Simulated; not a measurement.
# SiC (Moissanite 3C) under biaxial strain, [001] free

How do the gap, the valleys and the masses of SiC (Moissanite 3C) change in a film strained to its substrate, grown along [001]? The cell was relaxed beforehand at this level; its volume lies 0.1 % under that of the starting entry.

Program: an electronic-structure code. Level of theory: DFT r2SCAN, scalar-relativistic, plane waves, PAW; PAW set soft_1. Results are calculated unless marked as measured.

Report form: the programs' logs are mostly left out.

### Step 1. The structure

The structure is cubic, space group F-43m (No. 216). Conventional cell: a = 4.357 Å, b = 4.357 Å, c = 4.357 Å, α = 90.00°, β = 90.00°, γ = 90.00°. Nearest to Si lie 4 C at 1.89 Å. Nearest to C lie 4 Si at 1.89 Å. Farther neighbours are not listed.

As a file:

```cif
data_structure
_symmetry_space_group_name_H-M 'P 1'
_symmetry_Int_Tables_number 1
_cell_length_a 3.0806
_cell_length_b 3.0806
_cell_length_c 3.0806
_cell_angle_alpha 60.000
_cell_angle_beta 60.000
_cell_angle_gamma 60.000
_cell_volume 20.67
loop_
_atom_site_label
_atom_site_type_symbol
_atom_site_fract_x
_atom_site_fract_y
_atom_site_fract_z
_atom_site_occupancy
Si1 Si 0.00000 0.00000 0.00000 1
C2 C 0.75000 0.75000 0.75000 1
```

### Step 2. Tight relaxation

The runs that follow take small differences, which need a base closer to rest than an ordinary relaxation gives.

input.yaml reads:

```yaml
crystal:
  lattice:
    - [0.0, 2.1783313211, 2.1783313211]
    - [2.1783313211, 0.0, 2.1783313211]
    - [2.1783313211, 2.1783313211, 0.0]
  atoms:
    - { symbol: Si, position: [0.0, 0.0, 0.0] }
    - { symbol: C, position: [0.75, 0.75, 0.75] }
kpoints:
  mp_grid: { grid: [8, 8, 8] }
hamiltonian:
  xc: r2scan
  pseudopotentials: { kind: paw, paw: { folder: soft_1 } }
scf:
  occupations: { method: fixed }
output:
  forces: true
  stress: true
  eigenvalues: true
relax:
  adjacent_minimum: "off"
  f_tol: 0.001
  max_steps: 60
  cell: { stress_tol: 0.01 }
```

Command:

```
$ dft run input.yaml --threads 4 --pin off --max-ram 9216MiB --backend cpu --events-out ev --progress --plain --runs-dir out
```

Elapsed: 0.81 s, on 4 threads of Intel Xeon Platinum 8559C (Emerald Rapids), shared host; peak memory 0.38 GiB.

Little changed from the start: no atom moved by 0.005 Å and no cell edge by 0.1 %.

This step gave:

| Item | Value |
| --- | --- |
| free energy | -891.3293 eV |
| pressure | -0.003011 GPa |
| energy per atom | -445.6647 eV |
| volume per atom | 10.34 Å³/atom |
| VBM k | 0, 0, 0 |
| CBM k | 0, -0.5, -0.5 |
| gap on the ground-state mesh | 1.711 eV |
| direct gap on the ground-state mesh | 5.051 eV |

### Step 3. Cell, strain +0 %

A self-consistent run at this geometry gives its density, potential and energy.

The unstrained member of the series.

input.yaml, the sections that differ from step 2:

```yaml
scf:
  occupations: { method: gaussian, width: 0.02 }
# crystal, kpoints, hamiltonian, output: as in step 2
# relax: removed
```

Wall time 1.5 s (4 threads); peak memory 0.37 GiB; 2.4 s of CPU time.

The pressure is 0.00 GPa.

The run ends at a pressure of 0.00 GPa.

### Step 4. Band edges, strain +0 %

Central differences along 13 directions give the curvature at each extremum. Two step lengths are used, which the caption names.

input.yaml, the sections that differ from step 3:

```yaml
scf:
  occupations: { method: gaussian, width: 0.01 }
  n_extra_bands: 8
output:
  eigenvalues: true
  eigenstates:
    kpoints:
      - [0.0, -0.5, -0.5]
      - [0.0, -0.497226462, -0.497226462]
      - [0.002773538, -0.5, -0.497226462]
      - [0.002773538, -0.497226462, -0.5]
      - [0.001961187, -0.498038813, -0.496077626]
      - [-0.001961187, -0.498038813, -0.5]
      - [0.001961187, -0.496077626, -0.498038813]
      - [-0.001961187, -0.5, -0.498038813]
      [... 98 more points cut here ...]
checkpoint:
  read: start.run
  write: ck
  compress: false
  write_wavefunctions: false
  write_every: 100000
# crystal, kpoints, hamiltonian: as in step 3
```

The job ended after 1.9 s (4 threads; peak memory 0.34 GiB).

Principal masses from central differences at 0.008 and 0.03 1/Å; none where several bands meet, where no mass tensor could be fitted or where the gap at the point is too small for a parabola. Band extrema:

| band | point | k1 | k2 | k3 | valleys in the zone | degeneracy | E - E_VBM (eV) | direct gap there (eV) | m1 (m_e) | m2 (m_e) | m3 (m_e) | DOS mass of one valley (m_e) | conductivity mass (m_e) | non-parabolicity (1/eV) |
| --- | --- | --- | --- | --- | --- | --- | --- | --- | --- | --- | --- | --- | --- | --- |
| conduction | X | 0 | -0.5 | -0.5 | 3 | 1 | 1.71 | 5.051 | 0.226 | 0.226 | 0.641 | 0.32 | 0.288 | - |
| valence | Γ | 0 | 0 | 0 | 1 | 3 | 0 | 6.798 | - | - | - | - | - | - |

The gap is 1.710 eV. Spin–orbit coupling, left out, would remix the top valence bands.

### Step 5. Cell, strain -0.5 %

The strain in the plane is imposed. The free axis is adjusted in a few runs until its stress vanishes, with the ions relaxed where symmetry leaves them free; the last run is shown.

The cell differs from the one that the last finished run ended in (c 3.081 → 3.065 Å, γ 60.0 → 59.7°; other edges change by under 0.2 %).

input.yaml, the sections that differ from step 4:

```yaml
crystal:
  lattice:
    - [0.0, 2.1674396645, 2.1853504033]
    - [2.1674396645, 0.0, 2.1853504033]
    - [2.1674396645, 2.1674396645, 0.0]
  atoms:
    - { symbol: Si, position: [0.0, 0.0, 0.0] }
    - { symbol: C, position: [0.75, 0.75, 0.75] }
scf:
  occupations: { method: gaussian, width: 0.02 }
output:
  forces: true
  stress: true
  eigenvalues: true
# kpoints, hamiltonian: as in step 4
# checkpoint: removed
```

The job ended after 0.6 s (4 threads; peak memory 0.4 GiB; 1.9 s of CPU time).

With a free strain of +0.32 %, built into this cell, the stress on the free axis is gone.

### Step 6. Band edges, strain -0.5 %

input.yaml, the sections that differ from step 5:

```yaml
scf:
  occupations: { method: gaussian, width: 0.01 }
  n_extra_bands: 8
output:
  eigenvalues: true
  eigenstates:
    kpoints:
      - [0.0, 0.5, 0.5]
      - [0.0, 0.50275967, 0.50275967]
      - [0.00275967, 0.5, 0.50275967]
      - [0.002782475, 0.502782475, 0.5]
      - [0.001951381, 0.501951381, 0.503902763]
      - [-0.001951381, 0.501951381, 0.5]
      - [0.001967507, 0.503918888, 0.501951381]
      - [-0.001967507, 0.499983875, 0.501951381]
      [... 204 more points cut here ...]
checkpoint:
  read: start.run
  write: ck
  compress: false
  write_wavefunctions: false
  write_every: 100000
# crystal, kpoints, hamiltonian: as in step 5
```

Elapsed: 1.3 s, on 4 threads; peak memory 0.38 GiB; 4.6 s of CPU time.

Principal masses from central differences at 0.008 and 0.03 1/Å; none where several bands meet, where no mass tensor could be fitted or where the gap at the point is too small for a parabola; further search points (duplicates, points on the flank of a listed extremum, points without a mass tensor) are left out. Band extrema:

| band | point | k1 | k2 | k3 | valleys in the zone | degeneracy | E - E_VBM (eV) | direct gap there (eV) | m1 (m_e) | m2 (m_e) | m3 (m_e) | DOS mass of one valley (m_e) | conductivity mass (m_e) | non-parabolicity (1/eV) |
| --- | --- | --- | --- | --- | --- | --- | --- | --- | --- | --- | --- | --- | --- | --- |
| conduction | X | 0 | 0.5 | 0.5 | 2 | 1 | 1.661 | 5.059 | 0.225 | 0.228 | 0.635 | 0.319 | 0.288 | - |
| conduction | X | 0.5 | 0.5 | 0 | 1 | 1 | 1.739 | 5.051 | 0.224 | 0.224 | 0.649 | 0.319 | 0.286 | - |
| valence | Γ | 0 | 0 | 0 | 1 | 2 | 0 | 6.862 | - | - | - | - | - | - |

The gap is 1.661 eV, -50 meV against the first member of the series.

### Step 7. Cell, strain +0.5 %

The cell differs from the one that the last finished run ended in (c 3.065 → 3.096 Å, α 60.1 → 59.9°, β 60.1 → 59.9°, γ 59.7 → 60.3°; other edges change by under 0.2 %).

input.yaml, the sections that differ from step 6:

```yaml
crystal:
  lattice:
    - [0.0, 2.1892229777, 2.1712033503]
    - [2.1892229777, 0.0, 2.1712033503]
    - [2.1892229777, 2.1892229777, 0.0]
  atoms:
    - { symbol: Si, position: [0.0, 0.0, 0.0] }
    - { symbol: C, position: [0.75, 0.75, 0.75] }
scf:
  occupations: { method: gaussian, width: 0.02 }
output:
  forces: true
  stress: true
  eigenvalues: true
# kpoints, hamiltonian: as in step 6
# checkpoint: removed
```

The job ended after 0.6 s (4 threads; peak memory 0.38 GiB; 1.9 s of CPU time).

With a free strain of -0.33 %, built into this cell, the stress on the free axis is gone.

### Step 8. Band edges, strain +0.5 %

input.yaml, the sections that differ from step 7:

```yaml
scf:
  occupations: { method: gaussian, width: 0.01 }
  n_extra_bands: 8
output:
  eigenvalues: true
  eigenstates:
    kpoints:
      - [0.0, 0.5, 0.5]
      - [0.0, 0.502787405, 0.502787405]
      - [0.002787405, 0.5, 0.502787405]
      - [0.002764462, 0.502764462, 0.5]
      - [0.001970993, 0.501970993, 0.503941986]
      - [-0.001970993, 0.501970993, 0.5]
      - [0.00195477, 0.503925763, 0.501970993]
      - [-0.00195477, 0.500016223, 0.501970993]
      [... 151 more points cut here ...]
checkpoint:
  read: start.run
  write: ck
  compress: false
  write_wavefunctions: false
  write_every: 100000
# crystal, kpoints, hamiltonian: as in step 7
```

Elapsed: 1.1 s, on 4 threads; peak memory 0.38 GiB; 3.6 s of CPU time.

Principal masses from central differences at 0.008 and 0.03 1/Å; none where several bands meet, where no mass tensor could be fitted or where the gap at the point is too small for a parabola; none for the valence maximum, since another band lies close below it and the curvature changes within a few kT or between the two step lengths. Band extrema:

| band | point | k1 | k2 | k3 | valleys in the zone | degeneracy | E - E_VBM (eV) | direct gap there (eV) | m1 (m_e) | m2 (m_e) | m3 (m_e) | DOS mass of one valley (m_e) | conductivity mass (m_e) | non-parabolicity (1/eV) |
| --- | --- | --- | --- | --- | --- | --- | --- | --- | --- | --- | --- | --- | --- | --- |
| conduction | X | 0 | 0.5 | 0.5 | 2 | 1 | 1.703 | 5.032 | 0.224 | 0.227 | 0.648 | 0.32 | 0.288 | - |
| conduction | X | 0.5 | 0.5 | 0 | 1 | 1 | 1.625 | 5.053 | 0.228 | 0.228 | 0.634 | 0.321 | 0.29 | - |
| valence | Γ | 0 | 0 | 0 | 1 | 1 | 0 | 6.675 | - | - | - | - | - | - |

The gap is 1.625 eV, -85 meV against the first member of the series.

### Step 9. Cell, strain -1 %

The cell differs from the one that the last finished run ended in (a 3.083 → 3.075 Å, b 3.083 → 3.075 Å, c 3.096 → 3.050 Å, α 59.9 → 60.3°, β 59.9 → 60.3°, γ 60.3 → 59.5°).

input.yaml, the sections that differ from step 8:

```yaml
crystal:
  lattice:
    - [0.0, 2.1565480079, 2.192301228]
    - [2.1565480079, 0.0, 2.192301228]
    - [2.1565480079, 2.1565480079, 0.0]
  atoms:
    - { symbol: Si, position: [0.0, 0.0, 0.0] }
    - { symbol: C, position: [0.75, 0.75, 0.75] }
scf:
  occupations: { method: gaussian, width: 0.02 }
output:
  forces: true
  stress: true
  eigenvalues: true
# kpoints, hamiltonian: as in step 8
# checkpoint: removed
```

Run time: 0.62 s. Hardware: 4 threads; peak memory 0.39 GiB; 1.9 s of CPU time.

With a free strain of +0.64 %, built into this cell, the stress on the free axis is gone.

### Step 10. Band edges, strain -1 %

input.yaml, the sections that differ from step 9:

```yaml
scf:
  occupations: { method: gaussian, width: 0.01 }
  n_extra_bands: 8
output:
  eigenvalues: true
  eigenstates:
    kpoints:
      - [0.0, 0.5, 0.5]
      - [0.0, 0.502745802, 0.502745802]
      - [0.002745802, 0.5, 0.502745802]
      - [0.002791325, 0.502791325, 0.5]
      - [0.001941575, 0.501941575, 0.503883151]
      - [-0.001941575, 0.501941575, 0.5]
      - [0.001973765, 0.50391534, 0.501941575]
      - [-0.001973765, 0.499967811, 0.501941575]
      [... 204 more points cut here ...]
checkpoint:
  read: start.run
  write: ck
  compress: false
  write_wavefunctions: false
  write_every: 100000
# crystal, kpoints, hamiltonian: as in step 9
```

Run time: 1.4 s. Hardware: 4 threads; peak memory 0.38 GiB.

Principal masses from central differences at 0.008 and 0.03 1/Å; none where several bands meet, where no mass tensor could be fitted or where the gap at the point is too small for a parabola; further search points (duplicates, points on the flank of a listed extremum, points without a mass tensor) are left out. Band extrema:

| band | point | k1 | k2 | k3 | valleys in the zone | degeneracy | E - E_VBM (eV) | direct gap there (eV) | m1 (m_e) | m2 (m_e) | m3 (m_e) | DOS mass of one valley (m_e) | conductivity mass (m_e) | non-parabolicity (1/eV) |
| --- | --- | --- | --- | --- | --- | --- | --- | --- | --- | --- | --- | --- | --- | --- |
| conduction | X | 0 | 0.5 | 0.5 | 2 | 1 | 1.61 | 5.066 | 0.224 | 0.23 | 0.628 | 0.318 | 0.288 | - |
| conduction | X | 0.5 | 0.5 | 0 | 1 | 1 | 1.767 | 5.05 | 0.223 | 0.223 | 0.663 | 0.321 | 0.286 | - |
| valence | Γ | 0 | 0 | 0 | 1 | 2 | 0 | 6.926 | - | - | - | - | - | - |

The gap is 1.610 eV, -100 meV against the first member of the series.

### Step 11. Cell, strain +1 %

The cell differs from the one that the last finished run ended in (a 3.075 → 3.086 Å, b 3.075 → 3.086 Å, c 3.050 → 3.111 Å, α 60.3 → 59.7°, β 60.3 → 59.7°, γ 59.5 → 60.5°).

input.yaml, the sections that differ from step 10:

```yaml
crystal:
  lattice:
    - [0.0, 2.2001146343, 2.1640294836]
    - [2.2001146343, 0.0, 2.1640294836]
    - [2.2001146343, 2.2001146343, 0.0]
  atoms:
    - { symbol: Si, position: [0.0, 0.0, 0.0] }
    - { symbol: C, position: [0.75, 0.75, 0.75] }
scf:
  occupations: { method: gaussian, width: 0.02 }
output:
  forces: true
  stress: true
  eigenvalues: true
# kpoints, hamiltonian: as in step 10
# checkpoint: removed
```

Run time: 0.61 s. Hardware: 4 threads; peak memory 0.39 GiB.

With a free strain of -0.66 %, built into this cell, the stress on the free axis is gone.

### Step 12. Band edges, strain +1 %

input.yaml, the sections that differ from step 11:

```yaml
scf:
  occupations: { method: gaussian, width: 0.01 }
  n_extra_bands: 8
output:
  eigenvalues: true
  eigenstates:
    kpoints:
      - [0.0, 0.5, 0.5]
      - [0.0, 0.502801273, 0.502801273]
      - [0.002801273, 0.5, 0.502801273]
      - [0.002755328, 0.502755328, 0.5]
      - [0.001980799, 0.501980799, 0.503961598]
      - [-0.001980799, 0.501980799, 0.5]
      - [0.001948311, 0.50392911, 0.501980799]
      - [-0.001948311, 0.500032488, 0.501980799]
      [... 151 more points cut here ...]
checkpoint:
  read: start.run
  write: ck
  compress: false
  write_wavefunctions: false
  write_every: 100000
# crystal, kpoints, hamiltonian: as in step 11
```

It took 1.1 s on 4 threads; peak memory 0.38 GiB; 3.8 s of CPU time.

Principal masses from central differences at 0.008 and 0.03 1/Å; none where several bands meet, where no mass tensor could be fitted or where the gap at the point is too small for a parabola. Band extrema:

| band | point | k1 | k2 | k3 | valleys in the zone | degeneracy | E - E_VBM (eV) | direct gap there (eV) | m1 (m_e) | m2 (m_e) | m3 (m_e) | DOS mass of one valley (m_e) | conductivity mass (m_e) | non-parabolicity (1/eV) |
| --- | --- | --- | --- | --- | --- | --- | --- | --- | --- | --- | --- | --- | --- | --- |
| conduction | X | 0 | 0.5 | 0.5 | 2 | 1 | 1.697 | 5.013 | 0.222 | 0.228 | 0.655 | 0.321 | 0.288 | - |
| conduction | X | 0.5 | 0.5 | 0 | 1 | 1 | 1.542 | 5.054 | 0.231 | 0.231 | 0.627 | 0.322 | 0.292 | - |
| valence | Γ | 0 | 0 | 0 | 1 | 1 | 0 | 6.554 | 0.353 | 0.562 | 0.562 | 0.481 | 0.469 | - |

The gap is 1.542 eV, -168 meV against the first member of the series.

### Step 13. Cell, strain -1.5 %

The cell differs from the one that the last finished run ended in (a 3.086 → 3.072 Å, b 3.086 → 3.072 Å, c 3.111 → 3.034 Å, α 59.7 → 60.4°, β 59.7 → 60.4°, γ 60.5 → 59.2°).

input.yaml, the sections that differ from step 12:

```yaml
crystal:
  lattice:
    - [0.0, 2.1456563513, 2.1991536843]
    - [2.1456563513, 0.0, 2.1991536843]
    - [2.1456563513, 2.1456563513, 0.0]
  atoms:
    - { symbol: Si, position: [0.0, 0.0, 0.0] }
    - { symbol: C, position: [0.75, 0.75, 0.75] }
scf:
  occupations: { method: gaussian, width: 0.02 }
output:
  forces: true
  stress: true
  eigenvalues: true
# kpoints, hamiltonian: as in step 12
# checkpoint: removed
```

The job ended after 0.62 s (4 threads; peak memory 0.39 GiB; 1.9 s of CPU time).

With a free strain of +0.96 %, built into this cell, the stress on the free axis is gone.

### Step 14. Band edges, strain -1.5 %

input.yaml, the sections that differ from step 13:

```yaml
scf:
  occupations: { method: gaussian, width: 0.01 }
  n_extra_bands: 8
output:
  eigenvalues: true
  eigenstates:
    kpoints:
      - [0.0, 0.5, 0.5]
      - [0.0, 0.502731935, 0.502731935]
      - [0.002731935, 0.5, 0.502731935]
      - [0.002800049, 0.502800049, 0.5]
      - [0.001931769, 0.501931769, 0.503863539]
      - [-0.001931769, 0.501931769, 0.5]
      - [0.001979934, 0.503911703, 0.501931769]
      - [-0.001979934, 0.499951835, 0.501931769]
      [... 204 more points cut here ...]
checkpoint:
  read: start.run
  write: ck
  compress: false
  write_wavefunctions: false
  write_every: 100000
# crystal, kpoints, hamiltonian: as in step 13
```

It took 1.3 s on 4 threads; peak memory 0.37 GiB; 4.5 s of CPU time.

Principal masses from central differences at 0.008 and 0.03 1/Å; none where several bands meet, where no mass tensor could be fitted or where the gap at the point is too small for a parabola; further search points (duplicates, points on the flank of a listed extremum, points without a mass tensor) are left out. Band extrema:

| band | point | k1 | k2 | k3 | valleys in the zone | degeneracy | E - E_VBM (eV) | direct gap there (eV) | m1 (m_e) | m2 (m_e) | m3 (m_e) | DOS mass of one valley (m_e) | conductivity mass (m_e) | non-parabolicity (1/eV) |
| --- | --- | --- | --- | --- | --- | --- | --- | --- | --- | --- | --- | --- | --- | --- |
| conduction | X | 0 | 0.5 | 0.5 | 2 | 1 | 1.56 | 5.074 | 0.223 | 0.232 | 0.621 | 0.318 | 0.288 | - |
| conduction | X | 0.5 | 0.5 | 0 | 1 | 1 | 1.796 | 5.05 | 0.219 | 0.219 | 0.664 | 0.317 | 0.282 | - |
| valence | Γ | 0 | 0 | 0 | 1 | 2 | 0 | 6.99 | - | - | - | - | - | - |

The gap is 1.560 eV, -151 meV against the first member of the series.

### Step 15. Cell, strain +1.5 %

The cell differs from the one that the last finished run ended in (a 3.072 → 3.089 Å, b 3.072 → 3.089 Å, c 3.034 → 3.127 Å, α 60.4 → 59.6°, β 60.4 → 59.6°, γ 59.2 → 60.8°).

input.yaml, the sections that differ from step 14:

```yaml
crystal:
  lattice:
    - [0.0, 2.2110062909, 2.156807022]
    - [2.2110062909, 0.0, 2.156807022]
    - [2.2110062909, 2.2110062909, 0.0]
  atoms:
    - { symbol: Si, position: [0.0, 0.0, 0.0] }
    - { symbol: C, position: [0.75, 0.75, 0.75] }
scf:
  occupations: { method: gaussian, width: 0.02 }
output:
  forces: true
  stress: true
  eigenvalues: true
# kpoints, hamiltonian: as in step 14
# checkpoint: removed
```

Run time: 0.58 s. Hardware: 4 threads; peak memory 0.4 GiB.

With a free strain of -0.99 %, built into this cell, the stress on the free axis is gone.

(Part 1 of 2 ends here.)

[Launcher and loader lines and one remark on files are left out of these logs.]

[Logs are printed without paths, hosts, clocks, repeated set-up lines and the standing remarks that a program may print on its own settings, such as how far it seeks lower states.]

[Hosts, paths, dates, database ids (printed as entryN), source tags and the programs' standing remarks are cut or masked in the printed files.]
